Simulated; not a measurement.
# ZnO (zincite): band edges against volume, part 3 of 4

Aim: follow the gap, extrema and masses of ZnO (zincite) with volume.

DFT PBE, scalar-relativistic, plane waves, PAW.

So far, gap on the ground-state mesh (eV): step 2 (run at the given cell) 0.804; step 5 (curvature at the band edges, V/V0 1.06) 0.709; step 8 (effective masses, V/V0 1.03) 0.752.

## (11) Curvature at the band edges, V/V0 0.97

The input, input.yaml:

```yaml
crystal:
  lattice:
    - [3.2089210945, 0.0, 0.0]
    - [-1.6044605472, 2.7790071866, 0.0]
    - [0.0, 0.0, 5.1774422426]
  atoms:
    - { symbol: Zn, position: [0.3333333333, 0.6666666667, 0.4999557197] }
    - { symbol: Zn, position: [0.6666666667, 0.3333333333, -4.42803e-05] }
    - { symbol: O, position: [0.6666666667, 0.3333333333, 0.3790542803] }
    - { symbol: O, position: [0.3333333333, 0.6666666667, 0.8790542803] }
kpoints:
  mp_grid: { grid: [9, 9, 6] }
hamiltonian:
  xc: pbe
scf:
  occupations: { method: gaussian, width: 0.01 }
  n_extra_bands: 10
output:
  eigenvalues: true
  eigenstates:
    kpoints:
      - [0.0, 0.0, 0.0]
      - [0.004085725, -0.002042863, 0.0]
      - [0.0, 0.003538342, 0.0]
      - [0.0, 0.0, 0.006592124]
      - [0.002889044, 0.001057464, 0.0]
      - [0.002889044, -0.003946508, 0.0]
      - [0.002889044, -0.001444522, 0.004661336]
      - [0.002889044, -0.001444522, -0.004661336]
      [... 98 more points cut here ...]
checkpoint:
  read: start.run
  write: ck
  compress: false
  write_wavefunctions: false
  write_every: 100000
```

Command:

```
> dft run input.yaml --threads 4 --pin off --max-ram 8192MiB --backend cpu --events-out ev --progress --plain --runs-dir out
```

Numbers of over 12 decimals in the logs are rounded to 6 here.

The log of the run:

```text
[...]
Crystal: 4 atoms, lattice volume = 46.170 Å³
Basis set: ecut = 420 eV, 917 PW (Γ)
Bands: 28, of which v1, the nominal top of the filled ones, is band 18 counted from 1 (17 counted from 0)
Symmetry: 12 space group operations
[...]
k-points: 48 of 486 (time reversal used)
[...]
--- Band table (eV; the first three rows and the last of 48) ---
  k-point 0: bands = [... 14 lower, 6.8692, 7.5962, 7.6971, 7.6971, 8.5350, 13.0554, 15.9907, 20.7877, ... 6 higher]
  k-point 1: bands = [... 14 lower, 6.9254, 7.0471, 7.6427, 7.6427, 9.1752, 12.8052, 16.2122, 20.7899, ... 6 higher]
  k-point 2: bands = [... 14 lower, 7.0789, 7.0789, 7.4935, 7.4935, 10.1893, 12.1434, 16.8491, 19.3145, ... 6 higher]
  k-point 47: bands = [... 14 lower, 4.9180, 4.9180, 6.3834, 6.3834, 15.7556, 15.7556, 15.8447, 15.8447, ... 6 higher]
[key lines of the parts left out:]
SCF converged after 2 iterations
Free energy (F): -7773.602847 eV
Fermi energy:    8.116105 eV
```

The job ended after 4.3 s (4 threads of Arm Neoverse V1, shared host; peak memory 0.38 GiB; 16 s of CPU time).

At V/V0 = 0.97 the gap is 0.84 eV, from Γ to Γ, against 0.75 eV (Γ to Γ) at 1.03.

## (12) Another volume, V/V0 0.94

The next volume of the series.

The cell differs from the one that the last finished run ended in (a 3.209 → 3.183 Å, b 3.209 → 3.183 Å, c 5.177 → 5.099 Å).

The input, input.yaml:

```yaml
crystal:
  lattice:
    - [3.1829768255, 0.0, 0.0]
    - [-1.5914884127, 2.7565387905, 0.0]
    - [0.0, 0.0, 5.0994402224]
  atoms:
    - { symbol: Zn, position: [0.3333333333, 0.6666666667, 0.4989844644] }
    - { symbol: Zn, position: [0.6666666667, 0.3333333333, -0.0010155356] }
    - { symbol: O, position: [0.6666666667, 0.3333333333, 0.3800255356] }
    - { symbol: O, position: [0.3333333333, 0.6666666667, 0.8800255356] }
kpoints:
  mp_grid: { grid: [9, 9, 6] }
hamiltonian:
  xc: pbe
scf:
  occupations: { method: gaussian, width: 0.02 }
output:
  forces: true
  stress: true
  eigenvalues: true
relax:
  adjacent_minimum: "off"
  f_tol: 0.001
  max_steps: 60
  cell: { stress_tol: 0.02, fix: [volume] }
```

The log of the run:

```text
[...]
Crystal: 4 atoms, lattice volume = 44.742 Å³
Basis set: ecut = 420 eV, 857 PW (Γ), exchange–correlation on 48×48×72 points (8 copies of the dense FFT grid, shifted against one another)
Bands: 22, of which v1, the nominal top of the filled ones, is band 18 counted from 1 (17 counted from 0)
Symmetry: 12 space group operations
[...]
k-points: 48 of 486 (time reversal used)
[...]
--- Relaxed structure (6 steps of the walk, 6 accepted, 2 SCFs on fresh bases) ---
[...]
cell:  # Å, volume = 44.7425 Å³
    - [3.175690, -2.8801319882730556e-11, 0]
    - [-1.587845, 2.750228, 0]
    - [0, 0, 5.122869]
  atoms:
    - { symbol: Zn, position: [0.333333, 0.666667, 0.499950] }
    - { symbol: Zn, position: [0.666667, 0.333333, -5.04934365211518e-5] }
    - { symbol: O, position: [0.666667, 0.333333, 0.379060] }
    - { symbol: O, position: [0.333333, 0.666667, 0.879060] }
[key lines of the parts left out:]
SCF converged after 7 iterations
Free energy (F): -7773.490610 eV
Fermi energy:    8.638677 eV
P = ⅓ Tr σ = 15.5192 GPa (155.192 kbar)
```

It took 11 s on 4 threads; peak memory 0.4 GiB; 42 s of CPU time.

Relaxation path:

```
step  energy less that of the first step (eV)  largest force component (eV/Å)  pressure (GPa)  volume (Å³)
   1                                   0.0000                          0.0054           15.51        44.74
   2                                  -0.0002                          0.0040           15.51        44.74
   3                                  -0.0003                          0.0120           15.52        44.74
   4                                  -0.0003                          0.0061           15.52        44.74
   5                                  -0.0003                          0.0001           15.52        44.74
  6*                                  -0.0004                          0.0004           15.52        44.74
   7                                  -0.0004                          0.0000           15.52        44.74
  8*                                  -0.0004                          0.0000           15.52        44.74
```

Relaxation steps marked * repeat the geometry before them on a plane-wave basis chosen anew for their cell, so energy and pressure can jump there.

Forces are held to the 12 operations that the run works with; a distortion that breaks them can't arise in this run.

```
conventional cell, symmetrised  before  after  change
                         a (Å)   3.183  3.176  -0.2 %
                         b (Å)   3.183  3.176  -0.2 %
                         c (Å)   5.099  5.123  +0.5 %
              volume (Å³/atom)   11.19  11.19  -0.0 %
```

The relaxed structure:

```cif
data_structure
_symmetry_space_group_name_H-M 'P 1'
_symmetry_Int_Tables_number 1
_cell_length_a 3.1757
_cell_length_b 3.1757
_cell_length_c 5.1229
_cell_angle_alpha 90.000
_cell_angle_beta 90.000
_cell_angle_gamma 120.000
_cell_volume 44.74
loop_
_atom_site_label
_atom_site_type_symbol
_atom_site_fract_x
_atom_site_fract_y
_atom_site_fract_z
_atom_site_occupancy
Zn1 Zn 0.33333 0.66667 0.49995 1
Zn2 Zn 0.66667 0.33333 0.99995 1
O3 O 0.66667 0.33333 0.37906 1
O4 O 0.33333 0.66667 0.87906 1
```

## (13) Bands over the whole zone, V/V0 0.94

The input, input.yaml:

```yaml
crystal:
  lattice:
    - [3.1756900178, 0.0, 0.0]
    - [-1.5878450089, 2.7502282299, 0.0]
    - [0.0, 0.0, 5.1228690026]
  atoms:
    - { symbol: Zn, position: [0.3333333333, 0.6666666667, 0.4999495066] }
    - { symbol: Zn, position: [0.6666666667, 0.3333333333, -5.04934e-05] }
    - { symbol: O, position: [0.6666666667, 0.3333333333, 0.3790604934] }
    - { symbol: O, position: [0.3333333333, 0.6666666667, 0.8790604934] }
kpoints:
  mp_grid: { grid: [9, 9, 6] }
  band_path:
    path:
      - [[0.0, 0.0, 0.0], [0.5, 0.0, 0.0], [0.33333333, 0.33333333, 0.0], [0.0, 0.0, 0.0], [0.0, 0.0, 0.5], [0.5, 0.0, 0.5], [0.33333333, 0.33333333, 0.5], [0.0, 0.0, 0.5]]
      - [[0.5, 0.0, 0.5], [0.5, 0.0, 0.0]]
      - [[0.33333333, 0.33333333, 0.5], [0.33333333, 0.33333333, 0.0]]
    npoints: 8
hamiltonian:
  xc: pbe
scf:
  occupations: { method: gaussian, width: 0.01 }
  n_extra_bands: 10
output:
  eigenvalues: true
  boltztrap: { nscf_kmesh: [18, 18, 8] }
checkpoint:
  read: start.run
  write: ck
  compress: false
  write_wavefunctions: false
  write_every: 100000
```

The log of the run:

```text
[...]
Crystal: 4 atoms, lattice volume = 44.742 Å³
Basis set: ecut = 420 eV, 857 PW (Γ)
Bands: 28, of which v1, the nominal top of the filled ones, is band 18 counted from 1 (17 counted from 0)
Symmetry: 12 space group operations
[...]
k-points: 48 of 486 (time reversal used)
[...]
--- Band table (eV; the first three rows and the last of 48) ---
  k-point 0: bands = [... 14 lower, 7.3321, 8.0865, 8.1975, 8.1975, 9.0795, 13.6711, 16.5944, 21.4467, ... 6 higher]
  k-point 1: bands = [... 14 lower, 7.3909, 7.5423, 8.1404, 8.1404, 9.7165, 13.4131, 16.8197, 21.4471, ... 6 higher]
  k-point 2: bands = [... 14 lower, 7.5513, 7.5513, 7.9842, 7.9842, 10.7437, 12.7346, 17.4644, 19.9551, ... 6 higher]
  k-point 47: bands = [... 14 lower, 5.3203, 5.3203, 6.8199, 6.8199, 16.2992, 16.2992, 16.4887, 16.4887, ... 6 higher]
[key lines of the parts left out:]
SCF converged after 2 iterations
Free energy (F): -7773.490641 eV
Fermi energy:    8.638543 eV
```

Elapsed: 6.5 s, on 4 threads; peak memory 0.38 GiB; 25 s of CPU time.

Electronic bands along the path, in eV, zero at the Fermi level of the run; v1 is the highest filled band, c1 the lowest empty one:

```
    point     v4     v3     v2     v1    c1    c2
        Γ  -1.31  -0.55  -0.44  -0.44  0.44  5.03
  halfway  -2.18  -2.07  -1.01  -0.87  2.95  6.92
        M  -3.45  -2.91  -1.83  -1.36  5.61  6.51
  halfway  -3.85  -2.99  -2.11  -1.74  6.34  7.15
        K  -4.06  -2.50  -2.50  -2.32  7.22  7.64
  halfway  -2.81  -2.25  -1.15  -1.13  3.54  7.27
        Γ  -1.31  -0.55  -0.44  -0.44  0.44  5.03
  halfway  -1.18  -1.18  -0.57  -0.57  1.58  4.48
        A  -0.87  -0.87  -0.87  -0.87  3.16  3.16
  halfway  -1.88  -1.88  -1.45  -1.45  4.49  4.49
        L  -2.08  -2.08  -1.94  -1.94  5.38  5.38
  halfway  -2.73  -2.73  -1.85  -1.85  6.18  6.18
        H  -3.32  -3.32  -1.82  -1.82  7.66  7.66
  halfway  -1.98  -1.98  -1.74  -1.74  4.89  4.89
        A  -0.87  -0.87  -0.87  -0.87  3.16  3.16
jump to L  -2.08  -2.08  -1.94  -1.94  5.38  5.38
  halfway  -2.85  -2.65  -1.69  -1.57  5.22  6.16
        M  -3.45  -2.91  -1.83  -1.36  5.61  6.51
jump to H  -3.32  -3.32  -1.82  -1.82  7.66  7.66
  halfway  -4.04  -2.62  -2.16  -2.16  7.39  7.71
        K  -4.06  -2.50  -2.50  -2.32  7.22  7.64
```

The path shows a direct gap of 0.88 eV (valence top at Γ, conduction bottom at Γ).

## (14) Curvature at the band edges, V/V0 0.94

input.yaml, the sections that differ from step 13:

```yaml
kpoints:
  mp_grid: { grid: [9, 9, 6] }
output:
  eigenvalues: true
  eigenstates:
    kpoints:
      - [0.0, 0.0, 0.0]
      - [0.004043414, -0.002021707, 0.0]
      - [0.0, 0.003501699, 0.0]
      - [0.0, 0.0, 0.006522639]
      - [0.002859126, 0.001046513, 0.0]
      - [0.002859126, -0.003905638, 0.0]
      - [0.002859126, -0.001429563, 0.004612203]
      - [0.002859126, -0.001429563, -0.004612203]
      [... 98 more points cut here ...]
# crystal, hamiltonian, scf, checkpoint: as in step 13
```

The log of the run:

```text
[...]
Crystal: 4 atoms, lattice volume = 44.742 Å³
Basis set: ecut = 420 eV, 857 PW (Γ)
Bands: 28, of which v1, the nominal top of the filled ones, is band 18 counted from 1 (17 counted from 0)
Symmetry: 12 space group operations
[...]
k-points: 48 of 486 (time reversal used)
[...]
--- Band table (eV; the first three rows and the last of 48) ---
  k-point 0: bands = [... 14 lower, 7.3321, 8.0865, 8.1975, 8.1975, 9.0795, 13.6711, 16.5944, 21.4467, ... 6 higher]
  k-point 1: bands = [... 14 lower, 7.3909, 7.5423, 8.1404, 8.1404, 9.7165, 13.4131, 16.8197, 21.4471, ... 6 higher]
  k-point 2: bands = [... 14 lower, 7.5513, 7.5513, 7.9842, 7.9842, 10.7437, 12.7346, 17.4644, 19.9551, ... 6 higher]
  k-point 47: bands = [... 14 lower, 5.3203, 5.3203, 6.8199, 6.8199, 16.2992, 16.2992, 16.4887, 16.4887, ... 6 higher]
[key lines of the parts left out:]
SCF converged after 2 iterations
Free energy (F): -7773.490641 eV
Fermi energy:    8.638543 eV
```

Run time: 4 s. Hardware: 4 threads; peak memory 0.38 GiB; 15 s of CPU time.

Principal masses from central differences at 0.008 and 0.03 1/Å; none where several bands meet, where no mass tensor could be fitted or where the gap at the point is too small for a parabola. Band extrema:

```
      band  point  k1  k2  k3  valleys in the zone  degeneracy  E - E_VBM (eV)  direct gap there (eV)  m1 (m_e)  m2 (m_e)  m3 (m_e)  DOS mass of one valley (m_e)  conductivity mass (m_e)  non-parabolicity (1/eV)
conduction      Γ   0   0   0                    1           1          0.8819                 0.8819     0.162     0.162     0.164                         0.163                    0.163                        -
   valence      Γ   0   0   0                    1           2               0                 0.8819         -         -         -                             -                        -                        -
```

At V/V0 = 0.94 the gap is 0.88 eV, from Γ to Γ, against 0.84 eV (Γ to Γ) at 0.97.

## (15) Another volume, V/V0 0.9

The next volume of the series.

The cell differs from the one that the last finished run ended in (a 3.176 → 3.137 Å, b 3.176 → 3.137 Å, c 5.123 → 5.026 Å).

The input, input.yaml:

```yaml
crystal:
  lattice:
    - [3.1371722293, 0.0, 0.0]
    - [-1.5685861146, 2.7168708466, 0.0]
    - [0.0, 0.0, 5.0260567788]
  atoms:
    - { symbol: Zn, position: [0.3333333333, 0.6666666667, 0.4989844644] }
    - { symbol: Zn, position: [0.6666666667, 0.3333333333, -0.0010155356] }
    - { symbol: O, position: [0.6666666667, 0.3333333333, 0.3800255356] }
    - { symbol: O, position: [0.3333333333, 0.6666666667, 0.8800255356] }
kpoints:
  mp_grid: { grid: [9, 9, 6] }
hamiltonian:
  xc: pbe
scf:
  occupations: { method: gaussian, width: 0.02 }
output:
  forces: true
  stress: true
  eigenvalues: true
relax:
  adjacent_minimum: "off"
  f_tol: 0.001
  max_steps: 60
  cell: { stress_tol: 0.02, fix: [volume] }
```

The log of the run:

```text
[...]
Crystal: 4 atoms, lattice volume = 42.839 Å³
Basis set: ecut = 420 eV, 833 PW (Γ), exchange–correlation on 48×48×72 points (8 copies of the dense FFT grid, shifted against one another)
Bands: 22, of which v1, the nominal top of the filled ones, is band 18 counted from 1 (17 counted from 0)
Symmetry: 12 space group operations
[...]
k-points: 48 of 486 (time reversal used)
[...]
--- Relaxed structure (6 steps of the walk, 6 accepted, 2 SCFs on fresh bases) ---
[...]
cell:  # Å, volume = 42.8385 Å³
    - [3.130144, -2.880282181084038e-11, 0]
    - [-1.565072, 2.710784, 0]
    - [0, 0, 5.048654]
  atoms:
    - { symbol: Zn, position: [0.333333, 0.666667, 0.499954] }
    - { symbol: Zn, position: [0.666667, 0.333333, -4.5977264874319164e-5] }
    - { symbol: O, position: [0.666667, 0.333333, 0.379056] }
    - { symbol: O, position: [0.333333, 0.666667, 0.879056] }
[key lines of the parts left out:]
SCF converged after 7 iterations
Free energy (F): -7773.253366 eV
Fermi energy:    9.391431 eV
P = ⅓ Tr σ = 24.7435 GPa (247.435 kbar)
```

The job ended after 11 s (4 threads; peak memory 0.4 GiB).

## (16) Bands over the whole zone, V/V0 0.9

The input, input.yaml:

```yaml
crystal:
  lattice:
    - [3.1301435808, 0.0, 0.0]
    - [-1.5650717904, 2.7107838585, 0.0]
    - [0.0, 0.0, 5.0486538564]
  atoms:
    - { symbol: Zn, position: [0.3333333333, 0.6666666667, 0.4999540227] }
    - { symbol: Zn, position: [0.6666666667, 0.3333333333, -4.59773e-05] }
    - { symbol: O, position: [0.6666666667, 0.3333333333, 0.3790559773] }
    - { symbol: O, position: [0.3333333333, 0.6666666667, 0.8790559773] }
kpoints:
  mp_grid: { grid: [9, 9, 6] }
  band_path:
    path:
      - [[0.0, 0.0, 0.0], [0.5, 0.0, 0.0], [0.33333333, 0.33333333, 0.0], [0.0, 0.0, 0.0], [0.0, 0.0, 0.5], [0.5, 0.0, 0.5], [0.33333333, 0.33333333, 0.5], [0.0, 0.0, 0.5]]
      - [[0.5, 0.0, 0.5], [0.5, 0.0, 0.0]]
      - [[0.33333333, 0.33333333, 0.5], [0.33333333, 0.33333333, 0.0]]
    npoints: 8
hamiltonian:
  xc: pbe
scf:
  occupations: { method: gaussian, width: 0.01 }
  n_extra_bands: 10
output:
  eigenvalues: true
  boltztrap: { nscf_kmesh: [18, 18, 8] }
checkpoint:
  read: start.run
  write: ck
  compress: false
  write_wavefunctions: false
  write_every: 100000
```

The log of the run:

```text
[...]
Crystal: 4 atoms, lattice volume = 42.839 Å³
Basis set: ecut = 420 eV, 833 PW (Γ)
Bands: 28, of which v1, the nominal top of the filled ones, is band 18 counted from 1 (17 counted from 0)
Symmetry: 12 space group operations
[...]
k-points: 48 of 486 (time reversal used)
[...]
--- Band table (eV; the first three rows and the last of 48) ---
  k-point 0: bands = [... 14 lower, 7.9999, 8.7919, 8.9205, 8.9205, 9.8620, 14.5523, 17.4580, 22.3883, ... 6 higher]
  k-point 1: bands = [... 14 lower, 8.0620, 8.2575, 8.8599, 8.8599, 10.4952, 14.2831, 17.6891, 22.3856, ... 6 higher]
  k-point 2: bands = [... 14 lower, 8.2324, 8.2324, 8.6935, 8.6935, 11.5393, 13.5812, 18.3439, 20.8662, ... 6 higher]
  k-point 47: bands = [... 14 lower, 5.9050, 5.9050, 7.4514, 7.4514, 17.0787, 17.0787, 17.3897, 17.3897, ... 6 higher]
[key lines of the parts left out:]
SCF converged after 2 iterations
Free energy (F): -7773.253341 eV
Fermi energy:    9.391299 eV
```

It took 6.4 s on 4 threads; peak memory 0.38 GiB.

## (17) Curvature at the band edges, V/V0 0.9

input.yaml, the sections that differ from step 16:

```yaml
kpoints:
  mp_grid: { grid: [9, 9, 6] }
output:
  eigenvalues: true
  eigenstates:
    kpoints:
      - [0.0, 0.0, 0.0]
      - [0.003985423, -0.001992711, 0.0]
      - [0.0, 0.003451477, 0.0]
      - [0.0, 0.0, 0.006428146]
      - [0.002818119, 0.001031503, 0.0]
      - [0.002818119, -0.003849623, 0.0]
      - [0.002818119, -0.00140906, 0.004545385]
      - [0.002818119, -0.00140906, -0.004545385]
      [... 98 more points cut here ...]
# crystal, hamiltonian, scf, checkpoint: as in step 16
```

The log of the run:

```text
[...]
Crystal: 4 atoms, lattice volume = 42.839 Å³
Basis set: ecut = 420 eV, 833 PW (Γ)
Bands: 28, of which v1, the nominal top of the filled ones, is band 18 counted from 1 (17 counted from 0)
Symmetry: 12 space group operations
[...]
k-points: 48 of 486 (time reversal used)
[...]
--- Band table (eV; the first three rows and the last of 48) ---
  k-point 0: bands = [... 14 lower, 7.9999, 8.7919, 8.9205, 8.9205, 9.8620, 14.5523, 17.4580, 22.3883, ... 6 higher]
  k-point 1: bands = [... 14 lower, 8.0620, 8.2575, 8.8599, 8.8599, 10.4952, 14.2831, 17.6891, 22.3856, ... 6 higher]
  k-point 2: bands = [... 14 lower, 8.2324, 8.2324, 8.6935, 8.6935, 11.5393, 13.5812, 18.3439, 20.8662, ... 6 higher]
  k-point 47: bands = [... 14 lower, 5.9050, 5.9050, 7.4514, 7.4514, 17.0787, 17.0787, 17.3897, 17.3897, ... 6 higher]
[key lines of the parts left out:]
SCF converged after 2 iterations
Free energy (F): -7773.253341 eV
Fermi energy:    9.391299 eV
```

It took 3.8 s on 4 threads; peak memory 0.38 GiB; 14 s of CPU time.

At V/V0 = 0.9 the gap is 0.94 eV, from Γ to Γ, against 0.88 eV (Γ to Γ) at 0.94.

## (18) Another volume, V/V0 0.85

The next volume of the series.

The cell differs from the one that the last finished run ended in (a 3.130 → 3.078 Å, b 3.130 → 3.078 Å, c 5.049 → 4.931 Å).

The input, input.yaml:

```yaml
crystal:
  lattice:
    - [3.0779661121, 0.0, 0.0]
    - [-1.538983056, 2.6655968451, 0.0]
    - [0.0, 0.0, 4.9312027877]
  atoms:
    - { symbol: Zn, position: [0.3333333333, 0.6666666667, 0.4989844644] }
    - { symbol: Zn, position: [0.6666666667, 0.3333333333, -0.0010155356] }
    - { symbol: O, position: [0.6666666667, 0.3333333333, 0.3800255356] }
    - { symbol: O, position: [0.3333333333, 0.6666666667, 0.8800255356] }
kpoints:
  mp_grid: { grid: [9, 9, 6] }
hamiltonian:
  xc: pbe
scf:
  occupations: { method: gaussian, width: 0.02 }
output:
  forces: true
  stress: true
  eigenvalues: true
relax:
  adjacent_minimum: "off"
  f_tol: 0.001
  max_steps: 60
  cell: { stress_tol: 0.02, fix: [volume] }
```

The log of the run:

```text
[...]
Crystal: 4 atoms, lattice volume = 40.459 Å³
Basis set: ecut = 420 eV, 785 PW (Γ), exchange–correlation on 48×48×72 points (8 copies of the dense FFT grid, shifted against one another)
Bands: 22, of which v1, the nominal top of the filled ones, is band 18 counted from 1 (17 counted from 0)
Symmetry: 12 space group operations
[...]
k-points: 48 of 486 (time reversal used)
[...]
--- Relaxed structure (6 steps of the walk, 6 accepted, 2 SCFs on fresh bases) ---
[...]
cell:  # Å, volume = 40.4586 Å³
    - [3.070473, -2.8797225853462465e-11, 0]
    - [-1.535237, 2.659108, 0]
    - [0, 0, 4.955299]
  atoms:
    - { symbol: Zn, position: [0.333333, 0.666667, 0.500086] }
    - { symbol: Zn, position: [0.666667, 0.333333, 8.556914537531672e-5] }
    - { symbol: O, position: [0.666667, 0.333333, 0.378924] }
    - { symbol: O, position: [0.333333, 0.666667, 0.878924] }
[key lines of the parts left out:]
SCF converged after 7 iterations
Free energy (F): -7772.781229 eV
Fermi energy:    10.434838 eV
P = ⅓ Tr σ = 39.5108 GPa (395.108 kbar)
```

Run time: 11 s. Hardware: 4 threads; peak memory 0.4 GiB; 40 s of CPU time.

[end of part 3 of 4]

[Launcher and loader lines and one remark on files are left out of these logs.]

[Logs are printed without paths, hosts, clocks, repeated set-up lines and the standing remarks that a program may print on its own settings, such as how far it seeks lower states.]

[Hosts, paths, dates, database ids (printed as entryN), source tags and the programs' standing remarks are cut or masked in the printed files.]
